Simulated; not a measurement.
# Charge state +2 of V_Cd-V_Se in CdSe (P6_3mc)

One charge state (+2) of a complex in CdSe (P6_3mc), run in a cell of 72 host atoms with 1 Cd and 1 Se taken out.

Main program and level: unnamed code; plane-wave PAW DFT, r2SCAN and PBEsol; relaxation and single points of a defect supercell at fixed charge in a uniform background.

## 1. Set-up

The cell holds 70 atoms: 35 Cd and 35 Se. Cell: a = 13.023 Å, b = 13.023 Å, c = 14.159 Å, α = 90.0°, β = 90.0°, γ = 120.0°. It derives from CdSe (space group P6_3mc). Nearest the centre at fractional (0.500, 0.667, 0.469): Cd41 at 3.34 Å, Se38 at 3.34 Å, Cd67 at 3.34 Å, Se12 at 3.34 Å, Cd43 at 3.34 Å, Se36 at 3.34 Å, Cd44 at 4.17 Å, Se35 at 4.17 Å. The cell carries charge +2.

Known beforehand: the electronic dielectric constant, (8.02, 8.02, 8.09), and the static one, (11.43, 11.43, 12.09), computed on the host (DFPT, PBEsol, on the r2SCAN cell), and a cell off the functional's own equilibrium shifts the ionic part.

The cell's shortest repeat is 13.0 Å.

## 2. Relaxation, r2SCAN

Each atom starts 0.05 Å or so off its site in a random direction: a symmetric start keeps its symmetry, and would miss off-centre moves and Jahn–Teller distortions. Forces are taken at one point at (¼, ¼, ¼). The cell holds 2 electrons fewer than the neutral one, with a uniform background that keeps it neutral on the whole.

Contents of qp2.relax/input.yaml:

```yaml
crystal:
  lattice:
    - [13.02269516, 0.0, 0.0]
    - [-6.51134758, 11.27798483, 0.0]
    - [0.0, 0.0, 14.15932694]
  atoms:
    - { symbol: Cd, position: [0.11111111, 0.22222222, 2.861e-05] }
    - { symbol: Cd, position: [0.22222222, 0.11111111, 0.25002861] }
    - { symbol: Se, position: [0.11111111, 0.22222222, 0.18797139] }
    - { symbol: Se, position: [0.22222222, 0.11111111, 0.43797139] }
    - { symbol: Cd, position: [0.11111111, 0.22222222, 0.50002861] }
    - { symbol: Cd, position: [0.22222222, 0.11111111, 0.75002861] }
    - { symbol: Se, position: [0.11111111, 0.22222222, 0.68797139] }
    - { symbol: Se, position: [0.22222222, 0.11111111, 0.93797139] }
    - { symbol: Cd, position: [0.11111111, 0.55555556, 2.861e-05] }
    - { symbol: Cd, position: [0.22222222, 0.44444444, 0.25002861] }
    - { symbol: Se, position: [0.11111111, 0.55555556, 0.18797139] }
    - { symbol: Se, position: [0.22222222, 0.44444444, 0.43797139] }
    - { symbol: Cd, position: [0.11111111, 0.55555556, 0.50002861] }
    - { symbol: Cd, position: [0.22222222, 0.44444444, 0.75002861] }
    - { symbol: Se, position: [0.11111111, 0.55555556, 0.68797139] }
    - { symbol: Se, position: [0.22222222, 0.44444444, 0.93797139] }
    - { symbol: Cd, position: [0.11111111, 0.88888889, 2.861e-05] }
    - { symbol: Cd, position: [0.22222222, 0.77777778, 0.25002861] }
    - { symbol: Se, position: [0.11111111, 0.88888889, 0.18797139] }
    - { symbol: Se, position: [0.22222222, 0.77777778, 0.43797139] }
    - { symbol: Cd, position: [0.11111111, 0.88888889, 0.50002861] }
    - { symbol: Cd, position: [0.22222222, 0.77777778, 0.75002861] }
    - { symbol: Se, position: [0.11111111, 0.88888889, 0.68797139] }
    - { symbol: Se, position: [0.22222222, 0.77777778, 0.93797139] }
    - { symbol: Cd, position: [0.44444444, 0.22222222, 2.861e-05] }
    - { symbol: Cd, position: [0.55555556, 0.11111111, 0.25002861] }
    - { symbol: Se, position: [0.44444444, 0.22222222, 0.18797139] }
    - { symbol: Se, position: [0.55555556, 0.11111111, 0.43797139] }
    - { symbol: Cd, position: [0.44444444, 0.22222222, 0.50002861] }
    - { symbol: Cd, position: [0.55555556, 0.11111111, 0.75002861] }
    - { symbol: Se, position: [0.44444444, 0.22222222, 0.68797139] }
    - { symbol: Se, position: [0.55555556, 0.11111111, 0.93797139] }
    - { symbol: Cd, position: [0.44444444, 0.55555556, 2.861e-05] }
    - { symbol: Cd, position: [0.55555556, 0.44444444, 0.25002861] }
    - { symbol: Se, position: [0.44444444, 0.55555556, 0.18797139] }
    - { symbol: Se, position: [0.55555556, 0.44444444, 0.43797139] }
    - { symbol: Cd, position: [0.55555556, 0.44444444, 0.75002861] }
    - { symbol: Se, position: [0.44444444, 0.55555556, 0.68797139] }
    - { symbol: Se, position: [0.55555556, 0.44444444, 0.93797139] }
    - { symbol: Cd, position: [0.44444444, 0.88888889, 2.861e-05] }
    - { symbol: Cd, position: [0.55555556, 0.77777778, 0.25002861] }
    - { symbol: Se, position: [0.44444444, 0.88888889, 0.18797139] }
    - { symbol: Cd, position: [0.44444444, 0.88888889, 0.50002861] }
    - { symbol: Cd, position: [0.55555556, 0.77777778, 0.75002861] }
    - { symbol: Se, position: [0.44444444, 0.88888889, 0.68797139] }
    - { symbol: Se, position: [0.55555556, 0.77777778, 0.93797139] }
    - { symbol: Cd, position: [0.77777778, 0.22222222, 2.861e-05] }
    - { symbol: Cd, position: [0.88888889, 0.11111111, 0.25002861] }
    - { symbol: Se, position: [0.77777778, 0.22222222, 0.18797139] }
    - { symbol: Se, position: [0.88888889, 0.11111111, 0.43797139] }
    - { symbol: Cd, position: [0.77777778, 0.22222222, 0.50002861] }
    - { symbol: Cd, position: [0.88888889, 0.11111111, 0.75002861] }
    - { symbol: Se, position: [0.77777778, 0.22222222, 0.68797139] }
    - { symbol: Se, position: [0.88888889, 0.11111111, 0.93797139] }
    - { symbol: Cd, position: [0.77777778, 0.55555556, 2.861e-05] }
    - { symbol: Cd, position: [0.88888889, 0.44444444, 0.25002861] }
    - { symbol: Se, position: [0.77777778, 0.55555556, 0.18797139] }
    - { symbol: Se, position: [0.88888889, 0.44444444, 0.43797139] }
    - { symbol: Cd, position: [0.77777778, 0.55555556, 0.50002861] }
    - { symbol: Cd, position: [0.88888889, 0.44444444, 0.75002861] }
    - { symbol: Se, position: [0.77777778, 0.55555556, 0.68797139] }
    - { symbol: Se, position: [0.88888889, 0.44444444, 0.93797139] }
    - { symbol: Cd, position: [0.77777778, 0.88888889, 2.861e-05] }
    - { symbol: Cd, position: [0.88888889, 0.77777778, 0.25002861] }
    - { symbol: Se, position: [0.77777778, 0.88888889, 0.18797139] }
    - { symbol: Se, position: [0.88888889, 0.77777778, 0.43797139] }
    - { symbol: Cd, position: [0.77777778, 0.88888889, 0.50002861] }
    - { symbol: Cd, position: [0.88888889, 0.77777778, 0.75002861] }
    - { symbol: Se, position: [0.77777778, 0.88888889, 0.68797139] }
    - { symbol: Se, position: [0.88888889, 0.77777778, 0.93797139] }
  host:
    repeats: [3, 3, 2]
    atoms:
      - { symbol: Cd, position: [0.33333333, 0.66666667, 5.722e-05] }
      - { symbol: Cd, position: [0.66666667, 0.33333333, 0.50005722] }
      - { symbol: Se, position: [0.33333333, 0.66666667, 0.37594278] }
      - { symbol: Se, position: [0.66666667, 0.33333333, 0.87594278] }
total_charge: 2
basis:
  ecutwfc: 500
  xc_grid: 2
hamiltonian:
  xc: r2scan
  pseudopotentials: { kind: paw, paw: { folder: soft_1 } }
kpoints:
  mp_grid: { grid: [1, 1, 1], shift: [0.25, 0.25, 0.25] }
scf:
  occupations: { method: fixed }
  max_iter: 80
output:
  forces: true
  charged_corrections:
    epsilon: [8.02, 8.02, 8.09]
    static_epsilon: [11.43, 11.43, 12.09]
    defect_position: [0.5, 0.666667, 0.469]
relax:
  f_tol: 0.02
  max_steps: 80
  random_displacement: { amplitude: 0.05, seed: 7181 }
checkpoint:
  write: "../qp2.relax.run"
  compress: false
  write_wavefunctions: true
  write_every: 100000
```

Started as:

```bash
$ dft run input.yaml --threads 32 --pin off --max-ram 56524MiB --backend cuda --events-out ev --progress --plain --runs-dir out --max-vram 78GiB
```

Output:

```text
Engine: dft, aarch64-unknown-linux-gnu
[...]
Pseudopotential: Cd, paw, valence charge 20, recommended cutoff 500 eV (meta_gga), soft_1/Cd.paw
Pseudopotential: Se, paw, valence charge 16, recommended cutoff 500 eV (meta_gga), soft_1/Se.paw
Functional definition: r2SCAN
[...]
Crystal: 70 atoms, lattice volume = 2079.577 Å³
Basis set: ecut = 500 eV, 52785 PW (Γ), exchange–correlation on 192×192×216 points (8 copies of the dense FFT grid, shifted against one another)
Bands: 755, of which v1, the nominal top of the filled ones, is band 629 counted from 1 (628 counted from 0)
[...]
k-points: 1
[...]
Functional: x = r2scan, c = r2scan; τ floored in thin density (d = 2e-4 eV/Å³)
[...]
SCF iter   2: F=—  HF=-481186.639382 eV  |F-HF|=—  |Δ(HF+E_count)|=    1.68e1  Δρ=1.94e-2  dr2=7.43e0  dr2_τ=6.23e-1  ethr=3.10e-3  ⟨swp⟩=3.0  Hψ=1124  notcnv=0  defer=124
[...]
SCF 1 converged in 14 iterations: F = -481186.118006 eV  dr2 = 9.50e-6
[...]
relax step   1: F+E_penalty+E_count = -481186.11800617 eV  Δ(F+E_penalty+E_count) = +0.000e0 eV  max|allowed force component| = 1.073e0 eV/Å  Δτ_max = 0.0000 Å  (14 SCF iters, dr2 threshold 1.00e-5 eV [...]
[...]
SCF iter   2: F=—  HF=-481187.318481 eV  |F-HF|=—  |Δ(HF+E_count)|=    4.52e0  Δρ=5.79e-3  dr2=2.19e0  dr2_τ=3.07e-2  ethr=1.17e-4  ⟨swp⟩=5.0  Hψ=1543  notcnv=0  defer=124
[...]
SCF iter  12: F=-481187.275635 eV  HF=-481187.275647 eV  |F-HF|=1.16e-5  |Δ(HF+E_count)|=   6.06e-6  Δρ=1.83e-5  dr2=2.28e-5  dr2_τ=1.15e-7  ethr=5.72e-9  ⟨swp⟩=3.0  Hψ=1873  notcnv=0
SCF 2 converged in 12 iterations: F = -481187.275635 eV  dr2 = 2.28e-5
[...]
relax step   7: F+E_penalty+E_count = -481187.88336109 eV  Δ(F+E_penalty+E_count) = -3.371e-3 eV  max|allowed force component| = 1.056e-2 eV/Å  Δτ_max = 0.0279 Å  (11 SCF iters, accepted)
[...]
SCF converged after 2 iterations
[...]
```

Run time: 20 s. Hardware: 1 × NVIDIA GB200 with 32 threads of Arm Neoverse V2, shared host; peak memory 3.8 GiB.

The steps of the relaxation:

```csv
step,energy less that of the first step (eV),largest force component (eV/Å)
1,0.0000,1.0733
2,-1.1576,0.5878
3,-1.5158,0.4087
4,-1.7178,0.1541
5,-1.7620,0.0342
6,-1.7593,0.0850
7,-1.7654,0.0106
```

Relaxation step 6 was tried and not accepted.

The atoms that moved most (Å, from the sites as typed, ahead of the random displacement):

```csv
atom,dx,dy,dz,length
Cd41,0.022,-0.095,-0.708,0.715
Cd67,0.548,0.340,0.243,0.690
Cd43,-0.548,0.323,0.246,0.682
Se38,0.019,-0.053,-0.295,0.300
Cd44,0.047,-0.223,-0.043,0.232
Se36,-0.174,0.127,0.074,0.228
Se12,0.132,0.154,0.077,0.217
Cd5,0.040,0.169,-0.055,0.182
```

The largest force component ends at 0.0106 eV/Å, within the tolerance of 0.02 eV/Å. The energy fell by 1.77 eV, counted from the randomly displaced start.

Neighbours of the ideal centre at the end:

```
atom  distance (Å)
Se38         3.094
Se36         3.126
Se12         3.132
Cd41         3.981
Cd43         3.984
Cd67         3.997
Cd44         4.070
Se35         4.262
```

## 3. Single point

Defect states can disperse in a cell of this size, so the energy is taken again at a 2×2×2 shifted mesh, on the relaxed structure. This run also reports how far each state near the gap is spread.

The sampling is now a 2×2×2 shifted mesh.

Contents of qp2.point/input.yaml:

```yaml
crystal:
  checkpoint: "../qp2.relax.run"
  host: checkpoint
total_charge: 2
basis:
  ecutwfc: 500
  xc_grid: 2
hamiltonian:
  xc: r2scan
  pseudopotentials: { kind: paw, paw: { folder: soft_1 } }
kpoints:
  mp_grid: { grid: [2, 2, 2], shift: [0.5, 0.5, 0.5] }
scf:
  occupations: { method: fermi_dirac, width: 0.01 }
  max_iter: 80
output:
  forces: true
  eigenvalues: true
  charged_corrections:
    epsilon: [8.02, 8.02, 8.09]
    static_epsilon: [11.43, 11.43, 12.09]
    defect_position: [0.5, 0.666667, 0.469]
  eigenstates: { localisation: true }
  populations: true
  band_densities: [{ bands: [v1, v1] }, { bands: [c1, c1] }]
  write_density: true
  write_potential: true
  volumetric_format: npy
checkpoint:
  read: "../qp2.relax.run"
  write: "../qp2.point.run"
  compress: false
  write_wavefunctions: false
  write_every: 100000
```

Output:

```text
crystal.checkpoint: the structure is that of <dir>, a `relax` run, at its step 7: its result, under r2scan at a charge of 2 e; 70 atoms read, 0 with a starting moment; crystal.structure_sha256 for thi [...]
[...]
Crystal: 70 atoms, lattice volume = 2079.577 Å³
Basis set: ecut = 500 eV, 52785 PW (Γ), exchange–correlation on 192×192×216 points (8 copies of the dense FFT grid, shifted against one another)
Bands: 755, of which v1, the nominal top of the filled ones, is band 629 counted from 1 (628 counted from 0)
[...]
SCF iter   2: F=—  HF=-481187.052148 eV  |F-HF|=—  |Δ(HF+E_count)|=   1.95e-2  Δρ=1.09e-3  dr2=5.85e-2  dr2_τ=6.89e-4  ethr=2.98e-5  ⟨swp⟩=3.0  Hψ=4659  notcnv=0
[...]
SCF iter  12: F=—  HF=-481187.058476 eV  |F-HF|=—  |Δ(HF+E_count)|=   2.04e-7  Δρ=3.14e-6  dr2=8.19e-7  dr2_τ=3.45e-9  ethr=1.96e-10  ⟨swp⟩=2.0  Hψ=4970  notcnv=0
SCF iter  13: F=—  HF=-481187.058476 eV  |F-HF|=—  |Δ(HF+E_count)|=   9.37e-8  Δρ=1.83e-6  dr2=2.56e-7  dr2_τ=2.35e-9  ethr=6.51e-11  ⟨swp⟩=3.0  Hψ=4302  notcnv=0
[...]
SCF 1 converged in 14 iterations: F = -481187.058476 eV  dr2 = 7.35e-8
[...]
SCF converged after 14 iterations
[...]
--- Löwdin populations: 70 sites ---
[...]
spilling = 0.004803 (of n_electrons = 1258.000000)
--- Band densities, each state counted as filled ---
[...]
```

Wall time 13 s (1 × NVIDIA GB200 with 32 threads); peak memory 5.8 GiB; 2.3 min of CPU time.

Under r2SCAN at a 2×2×2 shifted mesh the largest force component on this structure is 0.08 eV/Å.

From eigenstates.tsv, first k-point; energies on the run's zero. The participation number counts the atoms that a state is spread over, of 70; bands count from 0.

```csv
spin,band,energy (eV),occupation,participation,largest share on,share
both,624,5.843,2.00,40.8,Se31,0.05
both,625,5.868,2.00,45.6,Se39,0.04
both,626,5.908,2.00,38.8,Se38,0.07
both,627,5.972,2.00,29.4,Se12,0.13
both,628,6.080,2.00,21.2,Se38,0.15
both,629,6.161,0.61,15.0,Se36,0.19
both,630,8.548,0.00,62.5,Cd67,0.04
both,631,9.073,0.00,48.1,Cd43,0.08
both,632,9.150,0.00,54.6,Cd67,0.06
both,633,9.310,0.00,29.3,Cd41,0.10
both,634,9.456,0.00,45.8,Cd67,0.07
```

## 4. Single point, PBEsol

PBEsol on the same structure is run to see how far the result rests on the functional, though not on the errors that semilocal functionals share; the sampling changes too, to one point at (¼, ¼, ¼), so differences hold both changes. This run also reports how far each state near the gap is spread.

The sampling is now one point at (¼, ¼, ¼).

Contents of qp2.pbesol/input.yaml:

```yaml
crystal:
  checkpoint: "../qp2.relax.run"
  host: checkpoint
total_charge: 2
basis:
  ecutwfc: 420
  xc_grid: 2
hamiltonian:
  xc: pbesol
  pseudopotentials: { kind: paw, paw: { folder: soft_1 }, xc_functional: pbe }
kpoints:
  mp_grid: { grid: [1, 1, 1], shift: [0.25, 0.25, 0.25] }
scf:
  occupations: { method: fermi_dirac, width: 0.01 }
  max_iter: 80
output:
  forces: true
  eigenvalues: true
  charged_corrections:
    epsilon: [8.02, 8.02, 8.09]
    static_epsilon: [11.43, 11.43, 12.09]
    defect_position: [0.5, 0.666667, 0.469]
  eigenstates: { localisation: true }
  populations: true
checkpoint:
  write: "../qp2.pbesol.run"
  compress: false
  write_wavefunctions: false
  write_every: 100000
```

Output:

```text
[...]
Crystal: 70 atoms, lattice volume = 2079.577 Å³
Basis set: ecut = 420 eV, 40691 PW (Γ), exchange–correlation on 180×180×192 points (8 copies of the dense FFT grid, shifted against one another)
Bands: 755, of which v1, the nominal top of the filled ones, is band 629 counted from 1 (628 counted from 0)
[...]
SCF iter   2: F=—  HF=-476345.388550 eV  |F-HF|=—  |Δ(HF+E_count)|=    2.05e1  Δρ=1.73e-2  dr2=7.62e0  ethr=3.10e-3  ⟨swp⟩=3.0  Hψ=1192  notcnv=0  defer=121
[...]
SCF iter  14: F=—  HF=-476343.246962 eV  |F-HF|=—  |Δ(HF+E_count)|=   8.36e-8  Δρ=1.36e-6  dr2=1.12e-7  ethr=4.78e-11  ⟨swp⟩=2.0  Hψ=971  notcnv=0  defer=121
SCF iter  15: F=-476343.246962 eV  HF=-476343.246962 eV  |F-HF|=1.47e-8  |Δ(HF+E_count)|=   1.42e-8  Δρ=4.90e-7  dr2=1.70e-8  ethr=7.95e-12  ⟨swp⟩=10.0  Hψ=3813  notcnv=0
SCF 1 converged in 15 iterations: F = -476343.246962 eV  dr2 = 1.70e-8
[...]
SCF converged after 15 iterations
[...]
--- Löwdin populations: 70 sites ---
[...]
spilling = 0.005368 (of n_electrons = 1258.000000)
[...]
```

Wall time 3.6 s (1 × NVIDIA GB200 with 32 threads); peak memory 2.1 GiB.

Under PBEsol at one point at (¼, ¼, ¼) the largest force component on this structure is 0.09 eV/Å.

From the caveats of place-levels on the r2SCAN run of this state at a 2×2×2 shifted mesh, each cut to its opening words:

- charge +2: it parts from the run at its places by a charge that spreads by about 3.5 Å along one vector (2 Å or more is wide), by its potential at epsilon [8.02, 8.02, [...]
- charge +2: a band-filling correction moves a carrier to the host's band edge, which changes its energy by -0.353 eV
- charge +2: its displacements don't fall off away from the defect: farther atoms stand 0.032 Å off the host's places

## 5. Summary of results

```json
{
 "charge": "+2",
 "total moment": "none, the run has no spin polarisation",
 "energy gained in the first finished relaxation of this state as set up": "1.77 eV, from the randomly displaced start",
 "largest displacement from the ideal sites (r2SCAN)": "0.71 Å",
 "atoms nearest to the centre (r2SCAN)": "Se 3.09, Se 3.13, Se 3.13, Cd 3.98, Cd 3.98, Cd 4.00 Å",
 "states at the filling edge (r2SCAN, 2×2×2 shifted mesh)": "filled in part",
 "states at the filling edge (PBEsol, one point at (¼, ¼, ¼))": "filled in part"
}
```

What this shows: At charge +2 the cell relaxes by 1.77 eV from its start (a figure that depends in part on that start) in its first finished relaxation; after the last one (r2SCAN) atoms stand up to 0.71 Å from the ideal sites. place-levels (r2SCAN) holds charge +2 at 0 μB (lowest) and 2 μB (0.02 eV over the lowest), and puts (+2/+1) at 0.00 eV (with band filling) (no change of the lowest state) above the valence top, with a gap of 1.10 eV. The energy fell by 1.765 eV from the randomly displaced start; against the sites as typed, Cd41 ends farthest off, by 0.71 Å. Against a neutral run at the same places, place-levels reads the difference in charge as wide (3.54 Å where it is widest against the cell, wide from 1.95 Å); the carrier so read can be that of either run. Under r2SCAN at a 2×2×2 shifted mesh, some levels at the filling edge are filled in part, under a smearing of 0.01 eV. Under r2SCAN at a 2×2×2 shifted mesh, the place-levels run that reads this state adds a band-filling term of -0.35 eV, which it does where it finds carriers beyond a band edge of the host. Under PBEsol at one point at (¼, ¼, ¼), some levels at the filling edge are filled in part, under a smearing of 0.01 eV. Under PBEsol at one point at (¼, ¼, ¼), the place-levels run that reads this state adds a band-filling term of -0.51 eV, which it does where it finds carriers beyond a band edge of the host. What this leaves open (r2SCAN results): r2SCAN makes the gap too small and tends to spread out bound carriers; spin–orbit coupling, which can matter with heavy atoms, is left out.

[Logs are printed without paths, hosts, clocks, repeated set-up lines and the standing remarks that a program may print on its own settings, such as how far it seeks lower states.]

[Hosts, paths, dates, database ids (printed as entryN), source tags and the programs' standing remarks are cut or masked in the printed files.]

[A defect's name tells the site on which it was built; relaxed atoms can leave that site.]

[For some hosts the program warned that the k-mesh of the response run may be too coarse for force constants and the static dielectric constant; such warnings are not shown here.]
